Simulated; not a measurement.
## A convergence test on SnS2 (P-3m1): k mesh of the hybrid

How far can the k mesh of the hybrid be lowered for the gap of SnS2 (P-3m1)?

Calculated with the unnamed code; DFT, HSE06, plane waves, PAW.

## Step 1: The structure

Symmetry: P-3m1, No. 164, trigonal system. Conventional cell: a = 3.646 Å, b = 3.646 Å, c = 5.893 Å, α = 90.00°, β = 90.00°, γ = 120.00°. Sn has 6 S at 2.58 Å nearest. Nearest to S lie 3 Sn at 2.58 Å. Farther neighbours and most contacts between anions are not listed.

As a file:

```cif
data_structure
_symmetry_space_group_name_H-M 'P 1'
_symmetry_Int_Tables_number 1
_cell_length_a 3.6456
_cell_length_b 3.6456
_cell_length_c 5.8934
_cell_angle_alpha 90.000
_cell_angle_beta 90.000
_cell_angle_gamma 120.000
_cell_volume 67.83
loop_
_atom_site_label
_atom_site_type_symbol
_atom_site_fract_x
_atom_site_fract_y
_atom_site_fract_z
_atom_site_occupancy
Sn1 Sn 0.00000 0.00000 0.00000 1
S2 S 0.33333 0.66667 0.25224 1
S3 S 0.66667 0.33333 0.74776 1
```

Geometry: measured lattice cell, ions relaxed with PBE; the structure entry is the Materials Project's. The runs that relaxed it are not among those shown. The default PAW set here is soft_2. Its files were made with PBE.

## Step 2: k mesh of the hybrid: 3×3×2

The input, input.yaml:

```yaml
crystal:
  lattice:
    - [3.6456, 0.0, 0.0]
    - [-1.8228, 3.157182, 0.0]
    - [0.0, 0.0, 5.8934]
  atoms:
    - { symbol: Sn, position: [0.0, 0.0, 0.0] }
    - { symbol: S, position: [0.3333333333, 0.6666666667, 0.252241485] }
    - { symbol: S, position: [0.6666666667, 0.3333333333, 0.747758515] }
kpoints:
  mp_grid: { grid: [3, 3, 2] }
  band_path:
    path:
      - [0.0, 0.0, 0.0]
      - [0.50000001, -2.0e-08, 0.0]
      - [0.33333334, 0.33333331, 0.0]
      - [0.0, 0.0, 0.5]
      - [0.50000001, -2.0e-08, 0.5]
      - [0.33333334, 0.33333331, 0.5]
      - [0.066666668, 0.066666662, 0.0]
      - [0.50000001, -2.0e-08, 0.35]
      - [0.0, 0.4166666667, 0.25]
    npoints: 1
hamiltonian:
  xc: hse06
scf:
  occupations: { method: fixed }
  n_extra_bands: 5
output:
  eigenvalues: true
```

On the command line:

```console
$ dft run input.yaml --threads 3 --pin off --max-ram 92160MiB --backend cuda --events-out ev --progress --plain --runs-dir out --devices 1 --max-vram 13GiB
```

Numbers of over 12 decimals in the logs are rounded to 6 here.

Log:

```text
scf.n_extra_bands = 5 over 13 filled bands (N_el = 26.0): the run solves 18 bands
exact exchange: scf.exx.singularity resolves to wigner_seitz, which cuts the screened interaction at the faces of the exchange supercell's Wigner-Seitz cell, so that each pair interacts once, at the shortest of its separations (the periodic images that this leaves out come, for a point-like exchange hole, to about 0.003 eV on a filled level). The cut falls within the interaction's reach, and what an exchange supercel [...]
GPUs: using 1 of 1 available (devices: 1).
Engine: dft, x86_64-unknown-linux-gnu
Pseudopotentials: kind: paw
Pseudopotential: Sn, paw, valence charge 14, recommended cutoff 420 eV (normal), Sn.paw
Pseudopotential: S, paw, valence charge 6, recommended cutoff 420 eV (normal), S.paw
Functional definition: HSE06
  parameter a = 0.25
  parameter omega = 0.11/bohr
  exchange = pbe_x - a*pbe_x_sr(omega) + a*exact_x_sr(omega)
  correlation = pbe_c
davidson cushion auto → on  (no smearing: the cushion is to keep the highest requested band from converging to the state above it; pin scf.eigensolver.cushion to override)
device memory: the entry about to start is reckoned to put 0.9 GiB on a device that reports 37.8 GiB free (of which the cap on the GPU budget leaves the run 13.0 GiB)
GPU FFT provider: cuFFT
GPU libraries: cuBLAS 13.8.2, cuFFT 12.4.0, cuSOLVER 12.3.4
Crystal: 3 atoms, lattice volume = 67.832 Å³
Basis set: ecut = 420 eV, 1315 PW (Γ)
Bands: 18, of which v1, the nominal top of the filled ones, is band 13 counted from 1 (12 counted from 0)
Symmetry: 12 space group operations
Space group: P-3m1 (ITA 164), of the structure as read, at distance tolerance 4.1e-5 Å
k-points: 6 of 18
Non-local potential: Sn, projectors of the file, l = 0: 2, l = 1: 2, l = 2: 2, l = 3: 2
Non-local potential: S, projectors of the file, l = 0: 2, l = 1: 2, l = 2: 2
PAW form: soft (Blöchl's): semilocal exchange-correlation on the pseudo side does not see the compensation charge
PAW frozen core: Sn, regenerated for the run's functional, and the local potential with it (the file was generated under x = pbe(κ = 0.804, μ = 0.219515), c = pbe(β = 0.066725))
PAW frozen core: S, regenerated for the run's functional, and the local potential with it (the file was generated under x = pbe(κ = 0.804, μ = 0.219515), c = pbe(β = 0.066725))
PAW one-centre angular grid: Sn, 590 points (default); XC on 64 Gauss nodes
PAW one-centre angular grid: S, 110 points (default); XC on 64 Gauss nodes
Initial density: superposition of atomic densities (neutral atoms: chi_scale 0, normalization atom), corrected by the library's trained network
Initial wavefunctions: pseudopotential atomic-orbital guess
GPU buffer pool allocated for 25000 grid points (all kernels)
GPU transforms: local potential and band sums: pruned to the plane-wave sphere, on 25×25×40
Functional: x = pbe(κ = 0.804, μ = 0.219515), c = pbe(β = 0.066725), warm-up for x = pbe(κ = 0.804, μ = 0.219515) + 0.25 (exact − pbe) at short range (hse, ω = 0.207870 Å⁻¹), c = pbe(β = 0.066725); HSE06 as pw.x's `hse` composes it (authors' and Libxc's form: `xc: wpbeh`)
SCF iter   1: F=—  HF=-7829.094871 eV  |F-HF|=—  |Δ(HF+E_count)|=         —  Δρ=3.09e-3  dr2=6.41e-3  ethr=1.77e-3  ⟨swp⟩=10.0  Hψ=521  notcnv=0
preconditioner: auto → none  [insulator: Δε(μ)=1.874 eV  Ē_g=16.505 eV  n_scr=22 (ndim 8)  ℏωp=23.0 eV  f_vac=0.022]
SCF iter   2: F=—  HF=-7829.094638 eV  |F-HF|=—  |Δ(HF+E_count)|=   2.32e-4  Δρ=1.42e-3  dr2=1.11e-3  ethr=2.47e-5  ⟨swp⟩=5.5  Hψ=360  notcnv=0  defer=3
SCF iter   3: F=—  HF=-7829.094894 eV  |F-HF|=—  |Δ(HF+E_count)|=   2.56e-4  Δρ=6.86e-4  dr2=4.56e-4  ethr=4.26e-6  ⟨swp⟩=4.2  Hψ=308  notcnv=0
iter 4 solved again at ethr=1.64e-7 eV; its pass at ethr=1.76e-6 eV (dr2=4.27e-5 eV) is discarded
SCF iter   4: F=-7829.094897 eV  HF=-7829.094909 eV  |F-HF|=1.16e-5  |Δ(HF+E_count)|=   1.42e-5  Δρ=1.93e-4  dr2=4.23e-5  ethr=1.64e-7  ⟨swp⟩=2.3  Hψ=545  notcnv=0
[...]
Frozen-core exchange: fock
SCF iter   1: F=—  HF=-7834.341364 eV  |F-HF|=—  |Δ(HF+E_count)|=         —  Δρ=6.12e-3  dr2=1.85e-2  ethr=1.63e-6  ⟨swp⟩=7.3  Hψ=590  notcnv=0
preconditioner: auto → none  [insulator: Δε(μ)=2.753 eV  Ē_g=18.594 eV  n_scr=22 (ndim 8)  ℏωp=23.0 eV  f_vac=0.023]
SCF iter   2: F=—  HF=-7834.336855 eV  |F-HF|=—  |Δ(HF+E_count)|=   4.51e-3  Δρ=2.72e-3  dr2=5.18e-3  ethr=1.63e-6  ⟨swp⟩=5.0  Hψ=426  notcnv=0
SCF iter   3: F=—  HF=-7834.336099 eV  |F-HF|=—  |Δ(HF+E_count)|=   7.56e-4  Δρ=1.09e-3  dr2=2.44e-3  ethr=1.63e-6  ⟨swp⟩=4.8  Hψ=404  notcnv=0
SCF iter   4: F=—  HF=-7834.344744 eV  |F-HF|=—  |Δ(HF+E_count)|=   8.65e-3  Δρ=8.89e-4  dr2=4.36e-4  ethr=1.63e-6  ⟨swp⟩=4.0  Hψ=426  notcnv=0
SCF iter   5: F=—  HF=-7834.344637 eV  |F-HF|=—  |Δ(HF+E_count)|=   1.07e-4  Δρ=9.80e-5  dr2=2.18e-5  ethr=1.45e-6  ⟨swp⟩=2.8  Hψ=250  notcnv=0
SCF iter   6: F=—  HF=-7834.344816 eV  |F-HF|=—  |Δ(HF+E_count)|=   1.78e-4  Δρ=1.33e-4  dr2=1.86e-5  ethr=1.38e-8  ⟨swp⟩=4.8  Hψ=455  notcnv=0
SCF iter   7: F=-7834.344810 eV  HF=-7834.344810 eV  |F-HF|=1.65e-8  |Δ(HF+E_count)|=   5.28e-6  Δρ=1.37e-5  dr2=3.65e-7  ethr=1.38e-8  ⟨swp⟩=4.2  Hψ=339  notcnv=0
SCF 2 stopped early in 7 iterations: F = -7834.344810 eV  dr2 = 3.65e-7
hybrid outer 1: dexx = +1.032e-2 eV, tail = 4.06e-5 eV
GPU FFT provider: cuFFT
GPU libraries: cuBLAS 13.8.2, cuFFT 12.4.0, cuSOLVER 12.3.4
GPU buffer pool allocated for 25000 grid points (all kernels)
GPU transforms: local potential and band sums: pruned to the plane-wave sphere, on 25×25×40
Exchange kernel: α = 0.2500, screened, ω = 0.2079 Å⁻¹, Wigner–Seitz truncation, v(0) = 939.2294 eV·Å³, q-mesh 3×3×2, nearest image of the exchange supercell L = 10.94 Å, pair-density grid 15×15×25, without the augmentation charges, whose exchange is taken in its separable form by FFT convolution over the k-point mesh (sized by the pseudopotential files, 24×24×40 at the most), smooth part of the exact exchange by density-matrix convolution in up to 605.1 MiB of GPU memory as planned if the GPU has room (build and FFT work areas not counted)
Frozen-core exchange: fock
SCF iter   1: F=—  HF=-7834.344633 eV  |F-HF|=—  |Δ(HF+E_count)|=         —  Δρ=1.84e-5  dr2=1.99e-7  ethr=7.81e-7  ⟨swp⟩=3.7  Hψ=260  notcnv=0
preconditioner: auto → none  [insulator: Δε(μ)=2.775 eV  Ē_g=18.637 eV  n_scr=22 (ndim 8)  ℏωp=23.0 eV  f_vac=0.025]
SCF iter   2: F=-7834.344634 eV  HF=-7834.344634 eV  |F-HF|=9.06e-9  |Δ(HF+E_count)|=   3.52e-7  Δρ=1.18e-5  dr2=7.13e-8  ethr=6.51e-10  ⟨swp⟩=5.7  Hψ=463  notcnv=0  defer=1
SCF 3 converged in 2 iterations: F = -7834.344634 eV  dr2 = 7.13e-8
hybrid outer 2: dexx = +2.087e-7 eV, tail = 1.54e-7 eV, Δε = 3.59e-3 eV (about 4.47e-4 eV left of the loop's levels)
device memory: the entry about to start is reckoned to put 0.4 GiB on a device that reports 32.2 GiB free (of which the cap on the GPU budget leaves the run 13.0 GiB)
NSCF: frozen V_eff on 9 k-points, pencils in batches of 32, up to order 80
hybrid SCF converged: 2 outer / 9 inner (+4 warm-up), last move |dexx| = 2.09e-7 eV, tail = 1.54e-7 eV
Stability not checked: this state was not tested for a lower state beside it, because the functional holds exact exchange (a hybrid, or Hartree-Fock), whose exchange loop this test does not read (fock_operator; see scf.lower_state_search)
Free energy (F): -7834.344634 eV
Frozen-core exchange: fock
Harris-Foulkes:  -7834.344634 eV  (|F-HF|=9.06e-9)
Internal energy: -7834.344634 eV  (E = F + TS)
E sigma→0 (E₀):  -7834.344634 eV
Fermi energy:    5.946601 eV
--- Per-component energies (eV) ---
  E_band       = -160.318172
  E_kinetic    = 400.475196
  E_local      = -1572.330923  (includes V_loc(G=0)·N_el)
  E_nonlocal   = 25.978945
  E_hartree    = 836.801305
  E_xc         = -454.661914
  E_vxc        = -215.579219  (∫ρ·V_xc dr)
  E_exx        = -59.195169  (= α·E_x^exact, valence–valence)
  E_paw        = -5410.872920  (= ΣΔE_a)
  E_vpaw       = -354.077616  (= ΣTr[D̂ρ^β])
  E_aug_tail   = 0.000002  (compensation charges beyond the density's cutoff)
  E_ewald      = -1600.611332
  E_core_change = 0.072176  (= ΣΔE_core)
  E_smearing   = -0.000000  (= −TS)
  E_closure    = -0.000000  (closes the sum)
  Σ components = -7834.344634   (vs F -7834.344634, Δ=0.00e0)
--- Band table (eV; the first three rows and the last of 6) ---
  k-point 0: bands = [... 9 lower, 5.3068, 5.6181, 5.6181, 5.9466, 8.8572, 10.6317, 12.5110, 12.5110, ... 1 higher]
  k-point 1: bands = [... 9 lower, 5.2061, 5.2061, 5.7706, 5.7706, 10.1080, 10.7073, 12.2183, 12.2183, ... 1 higher]
  k-point 2: bands = [... 9 lower, 3.0382, 3.5901, 5.4532, 5.7773, 8.9804, 11.6749, 13.2624, 13.2629, ... 1 higher]
  k-point 5: bands = [... 9 lower, 1.5597, 2.0974, 5.5995, 5.5995, 9.9656, 12.2739, 12.2739, 14.1842, ... 1 higher]
```

Wall time 14 s (1 × NVIDIA H100 80GB HBM3 (shared by 6 runs) with 3 threads of AMD EPYC 7R13 (Zen 3), shared host); peak memory 1 GiB.

Numbers from this step:

| Quantity | Value |
| --- | --- |
| gap | 2.233 eV |
| valence top at | k = (0.067, 0.067, 0.000) |
| conduction bottom at | k = (0.500, 0.000, 0.350) |
| least direct gap | 2.754 eV |
| exact-exchange fraction | 0.25 |

The gap is indirect, with the least direct gap 0.52 eV higher.

## Step 3: k mesh of the hybrid: 6×6×2

input.yaml, as its differences from that of step 2:

```diff
@@ -10,3 +10,3 @@
 kpoints:
-  mp_grid: { grid: [3, 3, 2] }
+  mp_grid: { grid: [6, 6, 2] }
   band_path:
```

Log:

```text
[...]
GPUs: using 1 of 1 available (devices: 1).
[...]
GPU FFT provider: cuFFT
GPU libraries: cuBLAS 13.8.2, cuFFT 12.4.0, cuSOLVER 12.3.4
Crystal: 3 atoms, lattice volume = 67.832 Å³
Basis set: ecut = 420 eV, 1315 PW (Γ)
Bands: 18, of which v1, the nominal top of the filled ones, is band 13 counted from 1 (12 counted from 0)
[... 1 set-up line as in the run before ...]
[...]
k-points: 14 of 72
[...]
Fermi energy:    5.879629 eV
[...]
--- Band table (eV; the first three rows and the last of 14) ---
  k-point 0: bands = [... 9 lower, 5.3007, 5.6081, 5.6081, 5.8796, 8.7854, 10.5701, 12.4908, 12.4908, ... 1 higher]
  k-point 1: bands = [... 9 lower, 5.1967, 5.1967, 5.7628, 5.7628, 10.0360, 10.6462, 12.1992, 12.1992, ... 1 higher]
  k-point 2: bands = [... 9 lower, 4.4788, 4.4988, 5.8532, 5.8555, 9.7687, 11.4227, 12.4943, 12.9936, ... 1 higher]
  k-point 13: bands = [... 9 lower, 1.5126, 2.0613, 5.5410, 5.5410, 9.9374, 12.2486, 12.2486, 14.1699, ... 1 higher]
[key lines of the parts left out:]
Free energy (F): -7834.642417 eV
```

Elapsed: 18 s, on 1 × NVIDIA H100 80GB HBM3 (shared by 6 runs) with 3 threads; peak memory 1.1 GiB; 23 s of CPU time.

Numbers from this step:

| Property | Result |
| --- | --- |
| gap | 2.245 eV |
| valence top at | k = (0.067, 0.067, 0.000) |
| conduction bottom at | k = (0.500, 0.000, 0.350) |
| least direct gap | 2.728 eV |

The gap is 2.245 eV, +0.012 eV from the run before at this level.

## Step 4: The series

Differences are against the last row; a negative gap means that bands overlap, and a run with a band path holds that path's time. Times are wall times on 1 × NVIDIA H100 80GB HBM3 (shared by 6 runs) with 3 threads of AMD EPYC 7R13 (Zen 3), shared host, good to a factor of about two.

| k mesh of the hybrid | gap (eV) | direct gap (eV) | gap error (eV) | energy error (meV/atom) | irreducible k | time |
| --- | --- | --- | --- | --- | --- | --- |
| 3×3×2 | 2.233 | 2.754 | −0.012 | +99.3 | 6 | 14 s |
| 6×6×2 | 2.245 | 2.728 | +0.000 | +0.0 | 14 | 18 s |

## Step 5: Outcome

```json
{"3×3×2": "2.233 eV", "6×6×2": "2.245 eV"}
```

What this shows: The gap holds to 0.02 eV from 3×3×2 on, the cheapest setting tried. At 3×3×2 the gap is off by −0.012 eV and the energy by +99 meV/atom. The gap is read over the mesh and added points near the edges, so meshes differ mainly through the density and, for a hybrid, the exchange operator.

[Paths, hosts, dates, memory and timing lines, banners, echoed tables and standing remarks are left out of the program output.]

[Logs are printed without paths, hosts, clocks, repeated set-up lines and the standing remarks that a program may print on its own settings, such as how far it seeks lower states.]

[Runs of the session that timed out or met a known fault of the program may be left out.]

[Cells called generated may have been cut or substituted from an entry of the Crystallography Open Database or the Materials Project.]

[Hosts, paths, dates, database ids (printed as entryN), source tags and the programs' standing remarks are cut or masked in the printed files.]
